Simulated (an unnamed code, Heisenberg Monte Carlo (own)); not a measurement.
# EuO: checking a spin model with pencil and paper

The couplings of EuO come from one DFT run. What ordering temperature do they give in mean field, and can the program's values be reproduced by hand?

Method: PBE with U = 6 eV on Eu f; plane-wave spin-polarised DFT, collinear, PAW, exchange couplings from one run's states; PAW set soft_1, in the unnamed code.

The experiments to compare with:

For EuO (bulk crystal), “Measurements of thermodynamic and transport properties of EuC2: a low-temperature analogue of EuO” (2011, arxiv:1103.0980) quotes earlier work: ordering temperature (Curie temperature, quoted) 69 K [literature value quoted in passing, without reference or sample details].

### Step 1. Starting point

The structure is cubic, space group Fm-3m (No. 225). Conventional cell: a = 5.144 Å, b = 5.144 Å, c = 5.144 Å, α = 90.00°, β = 90.00°, γ = 90.00°. Nearest to Eu lie 6 O at 2.57 Å. Nearest to O lie 6 Eu at 2.57 Å. Farther neighbours and most contacts between anions are not listed.

Structure file:

```cif
data_structure
_symmetry_space_group_name_H-M 'Fm-3m'
_symmetry_Int_Tables_number 225
_cell_length_a 5.1439
_cell_length_b 5.1439
_cell_length_c 5.1439
_cell_angle_alpha 90.000
_cell_angle_beta 90.000
_cell_angle_gamma 90.000
_cell_volume 136.11
loop_
_atom_site_label
_atom_site_type_symbol
_atom_site_symmetry_multiplicity
_atom_site_Wyckoff_symbol
_atom_site_fract_x
_atom_site_fract_y
_atom_site_fract_z
_atom_site_occupancy
Eu1 Eu 4 a 0.00000 0.00000 0.00000 1
O1 O 4 b 0.50000 0.00000 0.00000 1
```

### Step 2. Given

Input file input.yaml:

```yaml
crystal:
  lattice:
    - [0.0, 2.57195, 2.57195]
    - [2.57195, 0.0, 2.57195]
    - [2.57195, 2.57195, 0.0]
  atoms:
    - { symbol: Eu, position: [0.0, 0.0, 0.0], spin: 6.8 }
    - { symbol: O, position: [0.5, 0.5, 0.5] }
magnetization:
  spin_polarized: true
kpoints:
  mp_grid: { grid: [8, 8, 8] }
  band_path:
    path:
      - [0.0, 0.0, 0.0]
      - [0.5, 0.0, 0.5]
      - [0.625, 0.25, 0.625]
      - [0.375, 0.375, 0.75]
      - [0.0, 0.0, 0.0]
      - [0.5, 0.5, 0.5]
      - [0.5, 0.25, 0.75]
    npoints: 11
hamiltonian:
  xc: pbe
  hubbard:
    sites: [{ species: Eu, l: f, u_eff: 6.0 }]
    projectors: ortho-atomic
  pseudopotentials: { kind: paw, paw: { folder: soft_1 } }
scf:
  occupations: { method: fermi_dirac, width: 0.05 }
  lower_state_search: "off"
output:
  write_bands: true
  eigenstates:
    nscf_kmesh: { grid: [12, 12, 12] }
    top_band: c36
    exchange_couplings: { magnetic: [{ species: Eu }] }
checkpoint:
  read: ground.run
```

Command:

```
$ dft run input.yaml --threads 4 --pin off --max-ram 8192MiB --backend cpu --events-out ev --progress --plain --runs-dir out
```

Numbers of over 12 decimals in the logs are rounded to 6 here.

The log of the run:

```text
[...]
k-point 1 ↑: bands = [... 8 lower, 11.4267, 11.8024, 11.8024, 11.8571, 12.3546, 12.4367, 12.4367, 14.5062, ... 3 higher]
  k-point 2 ↑: bands = [... 8 lower, 11.4798, 11.6982, 11.6982, 11.8604, 12.0439, 12.1097, 12.1097, 15.8523, ... 3 higher]
  k-point 28 ↓: bands = [... 8 lower, 16.4868, 16.4868, 19.3275, 21.9047, 22.0807, 22.0807, 22.2218, 22.4144, ... 3 higher]
Occupation matrices written to <dir>
[key lines of the parts left out:]
SCF converged after 2 iterations
Magnetization: 7.0000 μB (15.0000 up, 8.0000 down)
Free energy (F): -9336.964892 eV
Fermi energy:    12.716781 eV
```

Run time: 49 s. Hardware: 4 threads of AMD EPYC 9R14 (Zen 4), shared host; peak memory 1.7 GiB; 3.1 min of CPU time.

This run about the ferromagnetic state, at constrained moments, gave the couplings below. The convention is E = −Σ J_ij e_i·e_j over ordered pairs of unit vectors, so every pair counts twice and J > 0 favours parallel moments. The Eu atoms that carry the moments see the same couplings, so one of them stands for all; s is +1 for neighbours whose moment is parallel in this state and −1 for opposed ones.

```
distance (Å)  neighbours z   s  J (meV)
        3.64            12  +1     1.45
        5.14             6  +1    0.405
        6.30            24  +1   0.0116
        7.27            12  +1   0.0127
```

Shells beyond 7.27 Å are left out: from this cut on the running sum stays, over the next shells, within 2.5 % of the sum out to 10.9 Å, so closeness to the program's value is partly built in; the exercise shows the formula.

### Step 3. The molecular field

Replace the neighbours of one spin by their thermal mean, ⟨e_j⟩ = s_j m ẑ. Since each pair enters the energy twice, the spin feels E = −h e_z with h = 2 J₀ m and J₀ = Σ z s J. A classical unit vector in this field has m = L(h/k_BT), and the Langevin function starts as L(x) ≈ x/3. A solution with m ≠ 0 first appears where 2 J₀/(3 k_BT) = 1.

| distance (Å) | z × s × J | term (meV) | running J₀ (meV) | 2 J₀/3k_B (K) |
| --- | --- | --- | --- | --- |
| 3.64 | 12 × (+1) × (1.45) | 17.4 | 17.4 | 135 |
| 5.14 | 6 × (+1) × (0.405) | 2.43 | 19.8 | 153 |
| 6.30 | 24 × (+1) × (0.0116) | 0.278 | 20.1 | 156 |
| 7.27 | 12 × (+1) × (0.0127) | 0.152 | 20.3 | 157 |

With k_B = 0.08617 meV/K: T = 2 × 20.26 / (3 × 0.08617) = 157 K. The program, summing all shells, gives 161 K.

### Step 4. Spin waves

A small precession e_i ∝ exp(iq·R_i) about the ferromagnet obeys ħω(q) = (2g/μ)[J(0) − J(q)], without damping, with g = 2, μ = 6.997 the moment in Bohr magnetons that a rotation carries, and J(q) = Σ J cos(q·R). At the point W, q = (0.500, 0.250, 0.750) in fractions of the reciprocal vectors:

| distance (Å) | z | Σ cos(q·R) | (z − Σ cos) × J (meV) |
| --- | --- | --- | --- |
| 3.64 | 12 | -4.00 | 23.2 |
| 5.14 | 6 | 2.00 | 1.62 |
| 6.30 | 24 | 8.00 | 0.186 |
| 7.27 | 12 | -4.00 | 0.203 |

The sum is 25.2 meV, so ħω = 4 × 25.21 / 6.997 = 14.4 meV. The program's branch has 14.7 meV there.

### Step 5. Spin-wave stiffness

For small q, 1 − cos(q·R) ≈ (q·R)²/2, and the mean over directions gives q²R²/6. So ħω = D q² with D = (4/μ) Σ z J R²/6 = 29.9 meV Å² from the listed shells; the program's fit gives 33.5 meV Å². The weight R² lets far shells count more here than in J₀, so the short table is less accurate for D.

### Step 6. A check against total energies

The energy of a collinear order is −Σ z s J a spin, with the signs s of that order. Summed by program over every pair out to 10.9 Å, against the free energies of self-consistent runs at a smearing of 0.05 eV (meV a magnetic atom, above «ferro +»; q in fractions of the reciprocal vectors of the smallest cell):

| typed order | from the couplings | self-consistent | largest moment (μB) |
| --- | --- | --- | --- |
| antiferro q=(0,0,1/2) +− | 23.0 | 21.5 | 6.75 |
| antiferro q=(0,1/2,1/2) +− | 24.1 | 22.4 | 6.75 |

### Step 7. Results

- J₀ from the table: 20.3 meV
- mean-field temperature by hand: 157 K
- mean-field temperature of the program: 161 K
- magnon at W, by hand and by the program: 14.4 and 14.7 meV
- spin-wave stiffness, by hand and by the program: 29.9 and 33.5 meV Å²

The table gives J₀ = 20.3 meV and a mean-field temperature of 157 K, 2.4 % from the program's value. Summed by distance, the neighbours at 3.64 Å support the order most, with 17.4 meV. The couplings miss the energies of the other orders by up to 8 %; leaving out the last 1 Å of pairs moves the sums by up to 0.0315 meV. Fluctuations lower the estimate: 128 K by Tyablikov, 120 K by Monte Carlo (own code), smoothed heat-capacity peak and 135 K by its susceptibility peak, against 161 K in mean field. Possible causes of the miss against experiment: the U used is a customary value.

What this leaves open: The temperatures are classical; the common factor (S+1)/S = 1.3 would raise each of them and widen every miss. On simple test lattices, Monte Carlo cells of this size put the heat-capacity peak about 5 % under the transition. This exercise is set only for crystals whose listed pairs give the program's mean-field value within 4 %, so that agreement is no test of the method. Temperatures are for classical spins of fixed length. Couplings of f moments are uncertain: rigid ones can be several times the constrained ones, and both can miss. The cell is a database entry; whether it is the phase that this substance takes at low temperature was not checked, so the results belong to this structure alone. The program's own search for lower states was off in the run that this rests on. The 4f shell is half filled, so it carries no orbital moment to first order.

Calculation against experiment:

| quantity | measured | mean field, by hand | Tyablikov | Monte Carlo (own code), smoothed heat-capacity peak | its susceptibility peak |
| --- | --- | --- | --- | --- | --- |
| ordering temperature (K) | 69 | 157 (+127.2 %) | 128 (+85.9 %) | 120 (+73.9 %) | 135 (+95.0 %) |

Measured values from arxiv:1103.0980 (2011).

How well it matches: For the ordering temperature, of the levels listed nearest comes Monte Carlo (own code), smoothed heat-capacity peak (+73.9 %, a clear miss) and farthest mean field, by hand (+127.2 %, a clear miss). No cell relaxation is part of this session.

[Logs and program files are shortened in this print: banners, set-up blocks, solver, clock and traceback lines can be left out without a mark of their own.]

[Logs are printed without paths, hosts, clocks, repeated set-up lines and the standing remarks that a program may print on its own settings, such as how far it seeks lower states.]

[Hosts, paths, dates, database ids (printed as entryN), source tags and the programs' standing remarks are cut or masked in the printed files.]

[Where a cell is said to come from a database of computed structures, the database is the Materials Project.]
